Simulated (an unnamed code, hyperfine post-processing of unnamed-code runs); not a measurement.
# Muon sites in ZnSe

Wanted: stable muon positions in ZnSe, their energies and their couplings to electrons and nuclei. The muon is a hydrogen atom in the runs.

Method: DFT, PBE, plane-wave PAW, PAW set soft_2, spin-polarised where the cell is neutral, scalar-relativistic, in the unnamed code.

Report form: the programs' logs are mostly left out.

In doubt: warnings of the run leave room for a lower electronic state (step 3), so energies may not be the lowest and differences between runs may mislead.

## Step 1: The starting structure

The cell holds 17 atoms: 8 Se, 8 Zn and 1 H. Its edges and angles: a = 8.015 Å, b = 8.015 Å, c = 8.015 Å, α = 90.0°, β = 60.0°, γ = 120.0°. It derives from ZnSe (Stilleite). Nearest the centre at fractional (0.266, 0.127, 0.130): H17 at 0.00 Å, Zn10 at 2.36 Å, Zn11 at 2.42 Å, Zn14 at 2.45 Å, Zn9 at 2.60 Å, Se6 at 2.72 Å, Se3 at 2.74 Å, Se2 at 2.80 Å. The cell carries charge +1.

## Step 2: Start at (0.266, 0.127, 0.130), cell charge +1

The muon is put into a void, 2.36 Å from the nearest atom. The cell has one electron fewer, as for a bare positive muon.

The input, input.yaml:

```yaml
crystal:
  lattice:
    - [5.6676, 5.6676, 0.0]
    - [-5.6676, 0.0, 5.6676]
    - [5.6676, 0.0, 5.6676]
  atoms:
    - { symbol: Se, position: [0.75, 0.375, 0.375] }
    - { symbol: Se, position: [0.25, 0.375, 0.375] }
    - { symbol: Se, position: [0.75, 0.375, 0.875] }
    - { symbol: Se, position: [0.25, 0.375, 0.875] }
    - { symbol: Se, position: [0.75, 0.875, 0.375] }
    - { symbol: Se, position: [0.25, 0.875, 0.375] }
    - { symbol: Se, position: [0.75, 0.875, 0.875] }
    - { symbol: Se, position: [0.25, 0.875, 0.875] }
    - { symbol: Zn, position: [0.0, 0.0, 0.0] }
    - { symbol: Zn, position: [0.5, 0.0, 0.0] }
    - { symbol: Zn, position: [0.0, 0.0, 0.5] }
    - { symbol: Zn, position: [0.5, 0.0, 0.5] }
    - { symbol: Zn, position: [0.0, 0.5, 0.0] }
    - { symbol: Zn, position: [0.5, 0.5, 0.0] }
    - { symbol: Zn, position: [0.0, 0.5, 0.5] }
    - { symbol: Zn, position: [0.5, 0.5, 0.5] }
    - { symbol: H, position: [0.26616, 0.1269, 0.13043] }
total_charge: 1
kpoints:
  mp_grid: { grid: [2, 2, 2] }
scf:
  lower_state_search: "off"
  occupations: { method: fermi_dirac, width: 0.02 }
hamiltonian:
  xc: pbe
output:
  efg: { contact_densities: true, quadrupole_moments_barn: { Zn: 0.122 } }
  forces: true
# [... lines on directions and stored grids left out ...]
relax:
  f_tol: 0.03
  max_steps: 35
```

Command:

```
$ dft run input.yaml --threads 4 --pin off --max-ram 8192MiB --backend cpu --events-out ev --progress --plain --runs-dir out
```

Run time: 71 s. Hardware: 4 threads of Intel Xeon 6975P-C (Granite Rapids), shared host; peak memory 1.6 GiB; 4.3 min of CPU time.

Step by step:

```csv
step,energy less that of the first step (eV),largest force component (eV/Å)
1,0.0000,0.1868
2,-0.0998,0.4352
3,-0.2466,0.5546
4,-0.4056,0.6308
5,-0.5854,0.7836
6,-0.8404,1.0823
7,-1.2038,1.3180
8,-1.5300,0.8677
9,-1.6547,1.5054
10,-1.7959,0.2608
11,-1.8406,0.4443
12,-1.8929,0.2622
13,-1.9127,0.0564
14,-1.9173,0.0968
15,-1.9180,0.0854
16,-1.9187,0.0212
17,-1.9187,0.0213
18,-1.9189,0.0081
19,-1.9190,0.0111
20,-1.9190,0.0116
```

The atoms that moved most (Å):

```csv
atom,dx,dy,dz,length
H17,1.959,0.523,-0.633,2.124
Zn10,-0.490,0.335,-0.328,0.678
Se6,0.093,-0.248,0.256,0.368
Zn11,-0.187,-0.103,0.111,0.241
Zn9,-0.138,-0.018,0.113,0.179
Zn14,-0.139,-0.105,0.023,0.175
Se3,-0.124,-0.031,0.100,0.162
Se8,-0.121,-0.097,0.042,0.160
```

Final coordinates:

```xyz
17
Lattice="5.6676 5.6676 0.0000 -5.6676 0.0000 5.6676 5.6676 0.0000 5.6676" Properties=species:S:1:pos:R:3 pbc="T T T"
Se    4.1238    4.2143    4.2924
Se    1.2975    1.3897    4.2923
Se    6.9605    4.2195    7.1845
Se    4.1069    1.4052    7.1025
Se    1.2978    4.2143    7.1211
Se   -1.3237    1.1692    7.3406
Se    4.1912    4.2176    9.9586
Se    1.2959    1.3202    9.9600
Zn   -0.1380   -0.0176    0.1132
Zn    2.3437    3.1687   -0.3284
Zn    2.6472   -0.1034    2.9449
Zn    5.6175    2.8638    2.9461
Zn   -2.8840   -0.0174    2.8568
Zn   -0.1385    2.7292    2.8563
Zn   -0.0536   -0.1012    5.6402
Zn    2.7027    2.8101    5.6987
H     3.4870    2.0319    0.8250
```

Nearest to the muon at the end: Se 1.48 Å, Zn 1.98 Å, Zn 3.12 Å, Zn 3.12 Å, Zn 3.13 Å, Se 3.17 Å. The second moment of the nuclear dipoles gives a zero-field width Δ of 0.030 μs⁻¹, carried by rare isotopes, so the decay isn't the Gaussian Kubo-Toyabe form.

## Step 3: Start at (0.266, 0.127, 0.130), neutral cell

The muon is put into a void, 2.36 Å from the nearest atom. The cell keeps the electron, as for muonium.

Edit input.yaml of step 2 so:

```diff
@@ -22,4 +22,5 @@
     - { symbol: Zn, position: [0.5, 0.5, 0.5] }
-    - { symbol: H, position: [0.26616, 0.1269, 0.13043] }
-total_charge: 1
+    - { symbol: H, position: [0.26616, 0.1269, 0.13043], spin: 0.8 }
+magnetization:
+  spin_polarized: true
 kpoints:
```

It took 2.6 min on 4 threads; peak memory 2.8 GiB.

Step by step:

```csv
step,energy less that of the first step (eV),largest force component (eV/Å)
1,0.0000,0.1838
2,-0.0124,0.0433
3,-0.0138,0.0276
4,-0.0226,0.0534
5,-0.0427,0.0943
6,-0.0870,0.0948
7,-0.0777,0.7221
8,-0.1302,0.1479
9,-0.1233,0.3114
10,-0.1429,0.0506
11,-0.1444,0.0335
12,-0.1450,0.0105
```

Relaxation steps 7, 9 were tried and not accepted.

The atoms that moved most (Å):

```csv
atom,dx,dy,dz,length
H17,0.248,0.258,-0.233,0.427
Zn10,-0.152,-0.153,0.161,0.269
Se7,-0.121,-0.119,0.137,0.218
Se6,0.084,-0.082,0.059,0.131
Se3,-0.083,0.080,0.060,0.130
Se8,-0.052,-0.053,-0.060,0.096
Zn14,-0.049,0.019,0.047,0.071
Zn11,0.021,-0.047,0.045,0.068
```

The relaxed structure:

```xyz
17
Lattice="5.6676 5.6676 0.0000 -5.6676 0.0000 5.6676 5.6676 0.0000 5.6676" Properties=species:S:1:pos:R:3 pbc="T T T"
Se    4.2576    4.2566    4.2211
Se    1.4375    1.4370    4.2332
Se    7.0015    4.3307    7.1445
Se    4.2640    1.4342    7.0690
Se    1.4355    4.2647    7.0682
Se   -1.3332    1.3349    7.1431
Se    4.1302    4.1314   10.0548
Se    1.3649    1.3638    9.8582
Zn   -0.0338   -0.0336   -0.0168
Zn    2.6814    2.6808    0.1606
Zn    2.8544   -0.0469    2.8789
Zn    5.6944    2.8590    2.8083
Zn   -2.8090    0.0243    2.8079
Zn   -0.0494    2.8525    2.8811
Zn    0.0179    0.0155    5.6057
Zn    2.8441    2.8431    5.6616
H     1.7760    1.7662    1.2255
```

Nearest to the muon at the end: Zn 1.67 Å, Se 2.61 Å, Se 2.61 Å, Zn 2.68 Å, Zn 2.69 Å, Se 2.76 Å. The cell's moment is 0.50 μB: the electron is only partly bound, so no coupling is read.

## Step 4: Start at (0.828, 0.447, 0.513), cell charge +1

The muon is put 1.16 Å from its nearest atom, a rough guess at a bonding site. The cell has one electron fewer, as for a bare positive muon.

Edit input.yaml of step 3 so:

```diff
@@ -22,5 +22,4 @@
     - { symbol: Zn, position: [0.5, 0.5, 0.5] }
-    - { symbol: H, position: [0.26616, 0.1269, 0.13043], spin: 0.8 }
-magnetization:
-  spin_polarized: true
+    - { symbol: H, position: [0.82837, 0.44719, 0.51321] }
+total_charge: 1
 kpoints:
@@ -35,3 +34,2 @@
   forces: true
-# [... lines on directions and stored grids left out ...]
 relax:
```

The job ended after 35 s (4 threads; peak memory 1.5 GiB).

Step by step:

```csv
step,energy less that of the first step (eV),largest force component (eV/Å)
1,0.0000,11.1145
2,-1.7233,5.5061
3,-2.6102,1.9333
4,-2.9629,0.5771
5,-3.0677,0.3067
6,-3.0882,0.3366
7,-3.1123,0.1357
8,-3.1145,0.0108
9,-3.1145,0.0108
10,-3.1148,0.0124
11,-3.1150,0.0080
12,-3.1151,0.0133
```

The atoms that moved most (Å):

```csv
atom,dx,dy,dz,length
Zn15,0.375,0.361,0.398,0.656
H17,-0.140,0.138,-0.498,0.536
Se1,-0.204,-0.227,-0.182,0.355
Zn16,-0.065,-0.086,0.090,0.140
Zn12,0.066,-0.088,-0.045,0.118
Zn11,0.021,-0.087,0.045,0.101
Zn13,-0.052,0.067,-0.030,0.090
Zn14,-0.061,0.013,0.045,0.077
```

Final coordinates:

```cif
data_structure
_symmetry_space_group_name_H-M 'P 1'
_symmetry_Int_Tables_number 1
_cell_length_a 8.0152
_cell_length_b 8.0152
_cell_length_c 8.0152
_cell_angle_alpha 90.000
_cell_angle_beta 60.000
_cell_angle_gamma 120.000
_cell_volume 364.11
loop_
_atom_site_label
_atom_site_type_symbol
_atom_site_fract_x
_atom_site_fract_y
_atom_site_fract_z
_atom_site_occupancy
Se1 Se 0.71000 0.35692 0.36100 1
Se2 Se 0.24766 0.37024 0.37352 1
Se3 Se 0.73917 0.37150 0.88540 1
Se4 Se 0.24875 0.37526 0.87954 1
Se5 Se 0.74780 0.87594 0.37871 1
Se6 Se 0.24743 0.88129 0.37331 1
Se7 Se 0.75242 0.87817 0.88110 1
Se8 Se 0.24868 0.87741 0.87936 1
Zn9 Zn 0.99981 0.00193 0.00551 1
Zn10 Zn 0.50219 0.99559 0.99731 1
Zn11 Zn 0.98457 0.99437 0.51356 1
Zn12 Zn 0.48453 0.98252 0.50963 1
Zn13 Zn 0.01184 0.50787 0.98690 1
Zn14 Zn 0.50223 0.51045 0.99754 1
Zn15 Zn 0.06375 0.53394 0.53636 1
Zn16 Zn 0.48479 0.50603 0.50980 1
H17 H 0.85274 0.42778 0.44469 1
```

Nearest to the muon at the end: Se 1.48 Å, Zn 1.98 Å, Zn 3.11 Å, Zn 3.11 Å, Se 3.14 Å, Zn 3.16 Å. The second moment of the nuclear dipoles gives a zero-field width Δ of 0.030 μs⁻¹, carried by rare isotopes, so the decay isn't the Gaussian Kubo-Toyabe form.

## Step 5: Start at (0.853, 0.428, 0.445), neutral cell

The electron is added to the relaxed positive state, to see whether it binds there.

The input, input.yaml:

```yaml
crystal:
  lattice:
    - [5.6676, 5.6676, 0.0]
    - [-5.6676, 0.0, 5.6676]
    - [5.6676, 0.0, 5.6676]
  atoms:
    - { symbol: Se, position: [0.7100035219, 0.3569204252, 0.3610009582] }
    - { symbol: Se, position: [0.2476607127, 0.3702384381, 0.3735183531] }
    - { symbol: Se, position: [0.7391693355, 0.3714963811, 0.8853959362] }
    - { symbol: Se, position: [0.2487488557, 0.3752563138, 0.8795358628] }
    - { symbol: Se, position: [0.7477977815, 0.8759366997, 0.3787090087] }
    - { symbol: Se, position: [0.2474275269, 0.8812861598, 0.3733055899] }
    - { symbol: Se, position: [0.7524234556, 0.8781690317, 0.8810999156] }
    - { symbol: Se, position: [0.2486823243, 0.8774091486, 0.8793607724] }
    - { symbol: Zn, position: [-0.0001869597, 0.0019321473, 0.0055060502] }
    - { symbol: Zn, position: [0.5021906177, -0.00440669, -0.002694205] }
    - { symbol: Zn, position: [-0.01542791, -0.0056299565, 0.513561425] }
    - { symbol: Zn, position: [0.4845331814, -0.0174845185, 0.5096258451] }
    - { symbol: Zn, position: [0.0118374489, 0.5078666593, -0.0131008487] }
    - { symbol: Zn, position: [0.5022256836, 0.5104503097, -0.0024599935] }
    - { symbol: Zn, position: [0.0637537787, 0.5339372645, 0.536355293] }
    - { symbol: Zn, position: [0.4847880344, 0.5060329003, 0.5098002224] }
    - { symbol: H, position: [0.8527426109, 0.4277792857, 0.4446898146], spin: 0.8 }
magnetization:
  spin_polarized: true
kpoints:
  mp_grid: { grid: [2, 2, 2] }
scf:
  lower_state_search: "off"
  occupations: { method: fermi_dirac, width: 0.02 }
hamiltonian:
  xc: pbe
output:
  efg: { contact_densities: true, quadrupole_moments_barn: { Zn: 0.122 } }
  forces: true
# [... lines on directions and stored grids left out ...]
relax:
  f_tol: 0.03
  max_steps: 35
```

The job ended after 3.4 min (4 threads; peak memory 1.7 GiB; 13 min of CPU time).

The steps of the relaxation:

```csv
step,energy less that of the first step (eV),largest force component (eV/Å)
1,0.0000,0.5136
2,-0.0447,0.3049
3,-0.0753,0.2828
4,-0.1102,0.2775
5,-0.1356,0.5317
6,-0.2003,0.3124
7,-0.2563,0.2172
8,-0.2845,0.0682
9,-0.2808,0.2200
10,-0.2900,0.0143
11,-0.2909,0.0175
12,-0.2917,0.0470
13,-0.2984,0.1201
14,-0.3337,0.2362
15,-0.3487,0.2137
16,-0.3842,0.2140
17,-0.3862,0.2445
18,-0.4087,0.0900
19,-0.4116,0.0055
20,-0.4116,0.0056
```

Relaxation step 9 was tried and not accepted.

The atoms that moved most (Å):

```csv
atom,dx,dy,dz,length
H17,0.701,-0.927,0.710,1.362
Zn15,-0.409,-0.513,-0.410,0.773
Zn13,0.017,0.264,0.017,0.265
Se1,-0.045,0.250,-0.045,0.258
Se3,0.162,0.085,0.162,0.244
Zn16,-0.045,0.132,-0.173,0.222
Zn12,-0.172,0.133,-0.044,0.221
Se8,-0.077,0.196,-0.013,0.211
```

The relaxed structure:

```xyz
17
Lattice="5.6676 5.6676 0.0000 -5.6676 0.0000 5.6676 5.6676 0.0000 5.6676" Properties=species:S:1:pos:R:3 pbc="T T T"
Se    4.0025    4.2745    4.0242
Se    1.3423    1.3249    4.2765
Se    7.2635    4.2747    7.2853
Se    4.2544    1.6048    7.0329
Se    1.3514    4.2973    7.0408
Se   -1.4137    1.3248    7.0314
Se    4.2461    4.2991    9.9354
Se    1.3432    1.6051    9.9434
Zn   -0.0342    0.1007   -0.0127
Zn    2.8731    2.8808    0.0555
Zn    2.7981   -0.0110    2.8199
Zn    5.5621    2.8793    2.7455
Zn   -2.8687    0.3313    2.8210
Zn    0.0342    2.8805    2.8952
Zn   -0.0336   -0.1516    5.6562
Zn    2.7244    2.8794    5.5842
H     5.6295    3.9060    5.6551
```

Nearest to the muon at the end: Zn 1.61 Å, Se 2.33 Å, Se 2.34 Å, Se 3.01 Å, Se 3.02 Å, Zn 3.08 Å. The cell's moment is 0.00 μB: the start moment was lost and the run ended unpolarised, so it gives no muonium coupling; whether a polarised solution lies lower at this site wasn't tested.

## Step 6: The sites together

```csv
start,cell charge,energy above the lowest of this charge (eV),nearest atoms (Å),A_iso (MHz),Δ (μs⁻¹)
1,+1,0.00,"Se 1.48, Zn 1.98",-,0.030
1,0,0.23,"Zn 1.67, Se 2.61",-,-
2,+1,0.00,"Se 1.48, Zn 1.98",-,0.030
2,0,0.00,"Zn 1.61, Se 2.33",-,-
```

## Step 7: What came out

```yaml
lowest_site_found_positive_muon: Se 1.48, Zn 1.98 Å; Δ 0.030 μs⁻¹
lowest_site_found_neutral_cell: Zn 1.61, Se 2.33 Å; no coupling read
```

In words: The positive muon binds to one Se at 1.48 Å. In zero field the polarisation of the positive muon would relax on a scale of 1/Δ = 33 μs. Two starts end with the same nearest neighbours, probably on sites alike in the crystal; the cell's shape and the force tolerance can still part their energies a little. Only a few starting points were tried, so a lower site may exist. The muon is held at rest: its zero-point motion, several tenths of an eV, can reorder sites and changes contact couplings. A charged cell sits in a uniform background, and the muon's images lie only 8.0 Å apart, which can shift site energies by tenths of an eV. Semilocal functionals tend to spread the electron of a neutral centre too far.

[Logs are printed without paths, hosts, clocks, repeated set-up lines and the standing remarks that a program may print on its own settings, such as how far it seeks lower states.]

[Hosts, paths, dates, database ids (printed as entryN), source tags and the programs' standing remarks are cut or masked in the printed files.]
